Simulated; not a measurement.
# V_B-C_P in BP (F-43m), charge 0, part 2 of 2

Aim: the structure, spin and electronic states of V_B-C_P in BP (F-43m) with charge 0. The model is a cell of 54 host atoms with 1 site emptied and C put on another atom's site.

Plane-wave PAW DFT, r2SCAN; relaxation and single points of a defect supercell.

So far: The structure; Relaxation, r2SCAN.

## Step 3: Single point

Level of this step: plane-wave PAW DFT, r2SCAN; single point of a neutral defect supercell on the structure relaxed with r2SCAN; PAW set soft_1.

This run also reports how far each state near the gap is spread, and the spin density at the nuclei.

q0_M2.point/input.yaml

```yaml
crystal:
  checkpoint: "../q0_M2.relax.run"
  host: checkpoint
basis:
  ecutwfc: 500
  xc_grid: 2
hamiltonian:
  xc: r2scan
  pseudopotentials: { kind: paw, paw: { folder: soft_1 } }
kpoints:
  mp_grid: { grid: [2, 2, 2], shift: [0.5, 0.5, 0.5] }
magnetization:
  spin_polarized: true
  initial_magnetization: 2
  spin_locking: { lock_magnetization: hard }
scf:
  occupations: { method: fermi_dirac, width: 0.01 }
  max_iter: 80
output:
  forces: true
  eigenvalues: true
  charged_corrections:
    epsilon: 9.31
    static_epsilon: 9.42
    defect_position: [0.625, 0.291667, 0.625]
  eigenstates: { localisation: true }
  populations: true
  efg: {}
  band_densities: [{ bands: [v1, v1] }, { bands: [c1, c1] }]
  write_density: true
  write_potential: true
  volumetric_format: npy
  elf: true
checkpoint:
  read: "../q0_M2.relax.run"
  write: "../q0_M2.point.run"
  compress: false
  write_wavefunctions: false
  write_every: 100000
```

Command:

```sh
$ dft run input.yaml --threads 4 --pin off --max-ram 7536MiB --backend cpu --events-out ev --progress --plain --runs-dir out
```

Numbers of over 12 decimals in the logs are rounded to 6 here.

What it wrote:

```text
[...]
Warning: at least one further symmetry operation maps every atom of the structure, as the run holds it, onto an atom to within 3.64e-5 (fractional), and is not used: no operation is sought that the atoms, as the run holds them, miss by more than 2.00e-5, [...]
[...]
crystal.checkpoint: the structure is that of <dir>, a `relax` run, at its step 9: its result, under r2scan at a charge of 0 e; 53 atoms read, 0 with a starting moment; crystal.structure_sha256 for this input is
[...]
Crystal: 53 atoms, lattice volume = 630.129 Å³
Basis set: ecut = 500 eV, 16049 PW (Γ), exchange–correlation on 144×144×144 points (8 copies of the dense FFT grid, shifted against one another)
Bands: 160, of which v1, the nominal top of the filled ones, is band 106 counted from 1 (105 counted from 0)
Symmetry: 1 space group operations
[...]
k-points: 4 of 8 (time reversal used)
[...]
Stability of the state it starts from, as read at its close in the collinear treatment: not read, because the mixer in use, unlike msr1, does not test its closes by its own steps (another_mixer); its run was given moments
Starting moments: Σ|m| = 2 μB on 53 of 53 sites; this step starts from the density that it was given
[...]
SCF iter   4: F=-24080.384921 eV  HF=-24080.384921 eV  |F-HF|=1.42e-8  |Δ(HF+E_count)|=   4.15e-8  Δρ=1.94e-6 (↑1.94e-6 ↓1.79e-6)  dr2=6.65e-8  dr2_τ=1.86e-10  dr2_m=2.74e-10  M=2.000 μB ∫|m|=2.161 μB  ethr=4.72e-11  ⟨swp⟩=13.4  Hψ=8394  notcnv=0
SCF 1 converged in 4 iterations: F = -24080.384921 eV  dr2 = 6.65e-8
[...]
this state was not tested for a lower state beside it, because the mixer in use, unlike msr1, does not test its closes by its own steps (another_mixer; see scf.mixing.algorithm and scf.lower_state_search)
SCF converged after 4 iterations
Magnetization: 2.0000 μB (107.0000 up, 105.0000 down)
Absolute magnetization: 2.1648 μB (∫|ρ↑−ρ↓|, with the PAW one-centre terms)
[...]
Per-site moments (μB) at R_I (Å): [(0.000106511, 0.810280), (0.023875, 0.808493), (0.000193523, 0.805476), [... 50 left out ...]
Free energy (F): -24080.384921 eV
[...]
Internal energy: -24080.384511 eV  (E = F + TS)
E sigma→0 (E₀):  -24080.384716 eV
Entropy (-TS):   -0.000410 eV (-0.008 meV/atom)
Fermi energy:    8.936602 (↑ 9.274295, ↓ 8.508837) eV
[...]
--- Forces (eV/Å), atoms counted from 1 ---
  atom   1  B     -0.00008968     0.00016209    -0.00004528
  atom   2  P     -0.00111015    -0.00155217     0.00190209
  [... 19 atoms left out ...]
  atom  22  C      0.00024519     0.00044492     0.00096870
  [... 1 atom left out ...]
  atom  24  P     -0.00058904    -0.00030250    -0.00007337
  [... 3 atoms left out ...]
  atom  28  P     -0.00265129     0.00005109     0.00258676
  atom  29  B      0.00014250     0.00030574    -0.00055407
  [... 6 atoms left out ...]
  atom  36  P      0.00021667    -0.00022130     0.00072003
  [... 1 atom left out ...]
  atom  38  P     -0.00004338     0.00000001     0.00020784
  [... 1 atom left out ...]
  atom  40  P      0.00008182    -0.00250438     0.00238863
  atom  41  B      0.00062810     0.00022286    -0.00032348
  [... 3 atoms left out ...]
  atom  45  B     -0.00030855    -0.00031664    -0.00164252
  [... 5 atoms left out ...]
  atom  51  P     -0.00006415    -0.00013829    -0.00024704
  [... 2 atoms left out ...]
  max |Σ_I F_I| component: 1.90e-3 eV/Å
--- PAW observables at the nuclei: V_zz in 10²¹ V/m², potentials from the cell's mean, atoms counted from 1 ---
  [... 42 lines on atoms farther from the defect left out ...]
  atom  22  C  V_zz =    +6.058636   η = 0.0111   by run symmetry: allowed
            electrostatic potential = -415.280685 V   contact ρ = 867.485190 e/Å³   contact ρ_s (e/Å³): all electrons +0.369955, valence +0.556075
  [... 2 lines on atoms farther from the defect left out ...]
  atom  24  P  V_zz =    +3.340960   η = 0.1331   by run symmetry: allowed
[...]
atom  28  P  V_zz =    +2.162650   η = 0.2327   by run symmetry: allowed
[...]
atom  29  B  V_zz =    -0.799012   η = 0.0082   by run symmetry: allowed
[...]
atom  36  P  V_zz =    -0.780802   η = 0.5574   by run symmetry: allowed
[...]
atom  38  P  V_zz =    -0.770576   η = 0.6416   by run symmetry: allowed
[...]
atom  40  P  V_zz =    +2.147692   η = 0.2323   by run symmetry: allowed
[...]
atom  41  B  V_zz =    -0.798718   η = 0.0081   by run symmetry: allowed
[...]
atom  45  B  V_zz =    -0.789448   η = 0.0753   by run symmetry: allowed
[...]
atom  51  P  V_zz =    -0.755279   η = 0.6275   by run symmetry: allowed
[...]
--- Band table (eV; the first three rows and the last of 8) ---
[...]
[... further k-points left out ...]
--- Löwdin populations: 53 sites ---
  site symbol       q [e]    m [muB]
     0      B      3.6327    -0.0005
     1      P      4.2847     0.0458
  [... 19 atoms left out ...]
    21      C      4.1328     0.2650
  [... 1 atom left out ...]
    23      P      4.4916     0.3533
  [... 3 atoms left out ...]
    27      P      4.5049     0.4790
    28      B      3.3931    -0.0099
  [... 6 atoms left out ...]
    35      P      4.3392     0.0066
  [... 1 atom left out ...]
    37      P      4.3383     0.0082
  [... 1 atom left out ...]
    39      P      4.5050     0.4804
    40      B      3.3931    -0.0099
  [... 3 atoms left out ...]
    44      B      3.3926    -0.0132
  [... 5 atoms left out ...]
    50      P      4.3394     0.0072
  [... 2 atoms left out ...]
  spilling = 0.008232 (of n_electrons = 212.000000)
--- Band densities, each state counted as filled ---
  window                                       electrons  max residual (eV)  cut levels
  bands: [v1, v1]                    1.000000 + 1.000000             4.5e-4           0
  bands: [c1, c1]                    1.000000 + 1.000000             3.1e-4           0
```

It took 68 s on 4 threads of Arm Neoverse V2, shared host; peak memory 3 GiB; 4.3 min of CPU time.

States next to the filling edge at the first k-point, on the run's own zero (eigenstates.tsv). The participation number counts the atoms that a state is spread over, of 53; bands count from 0.

| spin | band | energy (eV) | occupation | participation | largest share on | share |
| --- | --- | --- | --- | --- | --- | --- |
| down | 99 | 7.439 | 1.00 | 44.0 | P26 | 0.03 |
| down | 100 | 7.566 | 1.00 | 44.6 | P30 | 0.04 |
| down | 101 | 7.571 | 1.00 | 44.5 | P46 | 0.04 |
| down | 102 | 7.683 | 1.00 | 44.2 | C22 | 0.04 |
| down | 103 | 8.370 | 1.00 | 42.7 | B19 | 0.04 |
| down | 104 | 8.371 | 1.00 | 43.0 | B3 | 0.04 |
| down | 105 | 9.689 | 0.00 | 6.9 | C22 | 0.36 |
| down | 106 | 10.009 | 0.00 | 8.6 | P24 | 0.29 |
| down | 107 | 10.084 | 0.00 | 8.1 | P40 | 0.24 |
| down | 108 | 10.877 | 0.00 | 49.8 | P24 | 0.03 |
| down | 109 | 10.882 | 0.00 | 49.7 | P40 | 0.03 |
| up | 101 | 7.526 | 1.00 | 42.6 | P46 | 0.04 |
| up | 102 | 7.600 | 1.00 | 39.8 | C22 | 0.06 |
| up | 103 | 8.237 | 1.00 | 36.1 | P40 | 0.06 |
| up | 104 | 8.256 | 1.00 | 36.8 | P24 | 0.07 |
| up | 105 | 9.112 | 1.00 | 7.0 | C22 | 0.35 |
| up | 106 | 9.233 | 0.98 | 10.9 | P40 | 0.20 |
| up | 107 | 9.316 | 0.02 | 10.3 | P24 | 0.27 |
| up | 108 | 10.829 | 0.00 | 50.8 | P18 | 0.03 |
| up | 109 | 10.832 | 0.00 | 50.8 | P49 | 0.03 |
| up | 110 | 10.881 | 0.00 | 49.8 | P14 | 0.03 |
| up | 111 | 11.153 | 0.00 | 46.7 | P30 | 0.03 |

Under r2SCAN at the first k-point of a 2×2×2 shifted mesh, the highest filled state is spin up, spread over 11 of 53 atoms, and the lowest empty one, 0.08 eV above it, is spin up, spread over 10 of 53 atoms.

Löwdin populations of the atoms near the centre, and their excess over far atoms of the same element, which can also hold differences between inequivalent host sites (the log counts sites from 0):

| atom | distance from the centre (Å) | electrons | excess |
| --- | --- | --- | --- |
| C22 | 1.43 | 4.133 | - |
| B45 | 2.28 | 3.393 | -0.238 |
| B41 | 2.28 | 3.393 | -0.237 |
| B29 | 2.28 | 3.393 | -0.237 |
| P24 | 2.52 | 4.492 | 0.200 |
| P40 | 2.52 | 4.505 | 0.214 |
| P28 | 2.53 | 4.505 | 0.214 |
| P36 | 3.30 | 4.339 | 0.048 |

The largest moments in the atoms' spheres: P40 0.17, P28 0.17, P24 0.13, C22 0.12, P16 0.03, P2 0.02 μB.

Contact couplings A = (2/3) μ0 ge μB gN μN ρs / (2S h), for each element's most abundant magnetic isotope:

| atom | isotope | distance from the centre (Å) | contact spin density (e/Å³) | A (MHz) |
| --- | --- | --- | --- | --- |
| P40 | 31P | 2.52 | 2.76 | 369.9 |
| P28 | 31P | 2.53 | 2.75 | 369.3 |
| P24 | 31P | 2.52 | 2.26 | 302.7 |
| P16 | 31P | 5.16 | 0.625 | 83.9 |
| P4 | 31P | 4.05 | 0.620 | 83.2 |
| P34 | 31P | 4.04 | 0.619 | 83.1 |
| P2 | 31P | 5.16 | 0.618 | 83.0 |
| P32 | 31P | 5.16 | 0.618 | 83.0 |
| P20 | 31P | 4.04 | 0.597 | 80.1 |
| C22 | 13C | 1.43 | 0.370 | 30.8 |

Spin density in the ac plane at fractional y = 0.292, through the centre, with atoms of P and B within 0.45 Å of it.

Values in e/Å³, 13 rows by 16 columns, each cell a mean:
```
0.00 0.00 0.00 0.00 0.00 0.00 0.01 0.01 0.01 0.01 0.00 0.00 0.00 0.00 0.00 0.00
0.00 0.00 0.00 0.00 0.00 0.00 0.00 0.00 0.05 0.10 0.07 0.01 0.00 0.00 0.00 0.00
0.00 0.00 0.00 0.00 0.00 0.00 0.00 0.00 0.02 0.09 0.09 0.03 0.00 0.00 0.00 0.00
0.00 0.01 0.01 0.00 0.00 0.00 0.00 0.00 0.00 0.01 0.01 0.01 0.03 0.03 0.00 0.00
0.00 0.01 0.02 0.02 0.01 0.00 0.00 0.01 0.03 0.02 0.00 0.01 0.08 0.17 0.05 0.00
0.02 0.00 0.01 0.01 0.01 0.00 0.00 0.01 0.05 0.09 0.02 0.01 0.05 0.16 0.07 0.01
0.03 0.01 0.00 0.00 0.00 0.00 0.00 0.01 0.02 0.02 0.02 0.00 0.01 0.02 0.02 0.01
0.02 0.01 0.00 0.00 0.00 0.00 0.00 0.00 0.00 0.00 0.00 0.00 0.00 0.00 0.00 0.00
0.00 0.01 0.01 0.00 0.00 0.00 0.00 0.00 0.00 0.00 0.00 0.00 0.00 0.00 0.00 0.00
0.00 0.01 0.02 0.01 0.00 0.00 0.00 0.00 0.00 0.01 0.01 0.00 0.00 0.00 0.00 0.00
0.00 0.00 0.01 0.02 0.01 0.00 0.00 0.00 0.00 0.01 0.02 0.00 0.00 0.00 0.00 0.00
0.00 0.00 0.00 0.00 0.01 0.01 0.00 0.01 0.00 0.00 0.01 0.01 0.00 0.00 0.00 0.00
0.00 0.00 0.00 0.00 0.00 0.00 0.01 0.02 0.02 0.01 0.00 0.00 0.00 0.00 0.00 0.00
```
Columns run along a (9.6 Å), rows up along c (9.6 Å). Atoms in or near the plane, at fractional coordinates: P at (0.25, 0.25), P at (0.25, 0.58), P at (0.26, 0.91), B at (0.00, 0.00), B at (0.00, 0.34), B at (0.00, 0.67), P at (0.58, 0.25), P at (0.58, 0.92), B at (0.34, 0.00), B at (0.33, 0.33), B at (0.36, 0.65), P at (0.91, 0.26), P at (0.92, 0.58), P at (0.92, 0.92) and more.

ELF in the ac plane at fractional y = 0.292, through the centre, with atoms of P and B within 0.45 Å of it. It is the smooth field of the valence electrons, not physical close to the nuclei.

Values, 13 rows by 16 columns, each cell a mean:
```
0.65 0.76 0.91 0.56 0.81 0.77 0.62 0.90 0.60 0.59 0.86 0.59 0.87 0.81 0.48 0.89
0.68 0.40 0.67 0.50 0.41 0.75 0.49 0.58 0.72 0.43 0.77 0.62 0.43 0.66 0.38 0.58
0.73 0.20 0.13 0.53 0.88 0.87 0.45 0.11 0.43 0.81 0.86 0.55 0.11 0.22 0.72 0.92
0.48 0.55 0.41 0.41 0.64 0.60 0.51 0.33 0.12 0.21 0.37 0.29 0.39 0.48 0.60 0.61
0.48 0.77 0.89 0.67 0.85 0.56 0.35 0.84 0.66 0.27 0.07 0.24 0.79 0.85 0.75 0.86
0.75 0.57 0.77 0.37 0.44 0.80 0.58 0.80 0.75 0.61 0.36 0.10 0.56 0.83 0.30 0.56
0.67 0.23 0.23 0.65 0.83 0.76 0.32 0.26 0.63 0.87 0.79 0.29 0.10 0.48 0.80 0.83
0.68 0.42 0.20 0.44 0.74 0.72 0.48 0.22 0.37 0.67 0.50 0.48 0.39 0.28 0.57 0.72
0.30 0.76 0.76 0.70 0.80 0.36 0.59 0.82 0.68 0.82 0.52 0.49 0.89 0.74 0.79 0.72
0.72 0.70 0.88 0.36 0.63 0.83 0.64 0.87 0.56 0.43 0.83 0.60 0.76 0.74 0.27 0.79
0.60 0.24 0.45 0.62 0.64 0.70 0.35 0.33 0.57 0.64 0.77 0.46 0.20 0.54 0.67 0.74
0.73 0.26 0.11 0.46 0.84 0.83 0.42 0.14 0.32 0.75 0.86 0.60 0.17 0.19 0.64 0.87
0.30 0.67 0.58 0.59 0.69 0.35 0.58 0.69 0.60 0.75 0.48 0.42 0.71 0.58 0.70 0.61
```
Columns run along a (9.6 Å), rows up along c (9.6 Å). Atoms in or near the plane, at fractional coordinates: P at (0.25, 0.25), P at (0.25, 0.58), P at (0.26, 0.91), B at (0.00, 0.00), B at (0.00, 0.34), B at (0.00, 0.67), P at (0.58, 0.25), P at (0.58, 0.92), B at (0.34, 0.00), B at (0.33, 0.33), B at (0.36, 0.65), P at (0.91, 0.26), P at (0.92, 0.58), P at (0.92, 0.92) and more.

Valence density in the ac plane at fractional y = 0.292, through the centre, with atoms of P and B within 0.45 Å of it. It is the smooth field of the valence electrons, not physical close to the nuclei.

Values in e/Å³, 13 rows by 16 columns, each cell a mean:
```
0.7 0.6 0.8 0.6 0.8 0.7 0.6 0.8 0.7 0.7 0.8 0.6 0.7 0.8 0.6 0.9
0.4 0.2 0.4 0.6 0.6 0.6 0.3 0.3 0.6 0.5 0.6 0.3 0.3 0.5 0.5 0.7
0.5 0.1 0.1 0.3 0.7 0.6 0.2 0.1 0.2 0.4 0.4 0.2 0.1 0.2 0.5 0.8
0.6 0.4 0.2 0.2 0.5 0.7 0.5 0.2 0.1 0.1 0.1 0.1 0.1 0.2 0.4 0.7
0.7 0.7 0.7 0.6 0.7 0.7 0.7 0.8 0.4 0.1 0.0 0.1 0.3 0.6 0.7 0.8
0.5 0.4 0.6 0.6 0.6 0.6 0.5 0.8 1.2 0.7 0.2 0.1 0.2 0.5 0.5 0.7
0.4 0.1 0.2 0.5 0.8 0.6 0.2 0.2 0.7 1.1 0.6 0.1 0.1 0.2 0.6 0.8
0.6 0.3 0.1 0.3 0.6 0.7 0.4 0.2 0.3 0.7 0.8 0.4 0.2 0.2 0.4 0.7
0.7 0.7 0.6 0.5 0.7 0.7 0.7 0.6 0.5 0.7 0.7 0.7 0.7 0.6 0.6 0.8
0.6 0.5 0.8 0.6 0.7 0.7 0.5 0.7 0.7 0.6 0.7 0.4 0.5 0.7 0.5 0.8
0.4 0.2 0.3 0.6 0.7 0.5 0.2 0.2 0.5 0.7 0.7 0.3 0.1 0.3 0.6 0.7
0.5 0.2 0.1 0.3 0.7 0.7 0.3 0.1 0.2 0.5 0.7 0.4 0.1 0.1 0.4 0.7
0.6 0.5 0.3 0.4 0.6 0.7 0.6 0.4 0.4 0.5 0.7 0.6 0.5 0.4 0.5 0.7
```
Columns run along a (9.6 Å), rows up along c (9.6 Å). Atoms in or near the plane, at fractional coordinates: P at (0.25, 0.25), P at (0.25, 0.58), P at (0.26, 0.91), B at (0.00, 0.00), B at (0.00, 0.34), B at (0.00, 0.67), P at (0.58, 0.25), P at (0.58, 0.92), B at (0.34, 0.00), B at (0.33, 0.33), B at (0.36, 0.65), P at (0.91, 0.26), P at (0.92, 0.58), P at (0.92, 0.92) and more.

From the caveats of place-levels on the r2SCAN run of this state at a 2×2×2 shifted mesh, each cut to its opening words:

- charge 0 (2 μB): its alignment with the host at atomic sites is doubtful: the mean over the far sites moves by -0.0805 eV from their farther parts to their nearer, more than [...]
- charge 0 (2 μB): its moments are held at its close (magnetization.spin_locking), by a field of 0.317 eV a Bohr magneton, and its energy and levels are of the state that this [...]
- charge 0 (2 μB): flagged: stability check not made

## Step 4: Results

- charge: 0
- total moment: 2.00 μB, locked in the input
- energy over the lowest state of this charge, uncorrected: 0.52 eV
- energy gained in the first finished relaxation of this state as set up: 3.74 eV, from the randomly displaced start
- largest displacement from the ideal sites: 0.44 Å
- atoms nearest to the centre: C 1.43, B 2.28, B 2.28, B 2.28, P 2.52, P 2.52, P 2.53 Å
- highest filled state at the first k-point: spin up, spread over 11 of 53 atoms
- lowest empty state at the first k-point: 0.08 eV above it, spin up, spread over 10 of 53 atoms
- largest contact hyperfine coupling: 370 MHz (31P, P40)

What this shows: At charge 0 the cell relaxes by 3.74 eV from its start (a figure that depends in part on that start) in its first finished relaxation; after the last one (r2SCAN) atoms stand up to 0.44 Å from the ideal sites; at the first k-point the highest filled state is spread over 11 of 53 atoms and the lowest empty one lies 0.08 eV above it. place-levels (r2SCAN) holds charge 0 at 0 μB (lowest) and 2 μB (0.52 eV over the lowest), and puts (+1/0) at -0.04 eV (with band filling) and (0/−1) at 0.78 eV above the valence top, with a gap of 1.41 eV. Another run of this charge, with another spin or start, lies 0.52 eV lower under r2SCAN at a 2×2×2 shifted mesh, so this is not the ground state. The energy fell by 3.741 eV from the randomly displaced start; against the sites as typed, C22 ends farthest off, by 0.44 Å. Limits: r2SCAN makes the gap too small and tends to spread out bound carriers.

[Logs are printed without paths, hosts, clocks, repeated set-up lines and the standing remarks that a program may print on its own settings, such as how far it seeks lower states.]

[Hosts, paths, dates, database ids (printed as entryN), source tags and the programs' standing remarks are cut or masked in the printed files.]

[A defect's name tells the site on which it was built; relaxed atoms can leave that site.]

[For some hosts the program warned that the k-mesh of the response run may be too coarse for force constants and the static dielectric constant; such warnings are not shown here.]
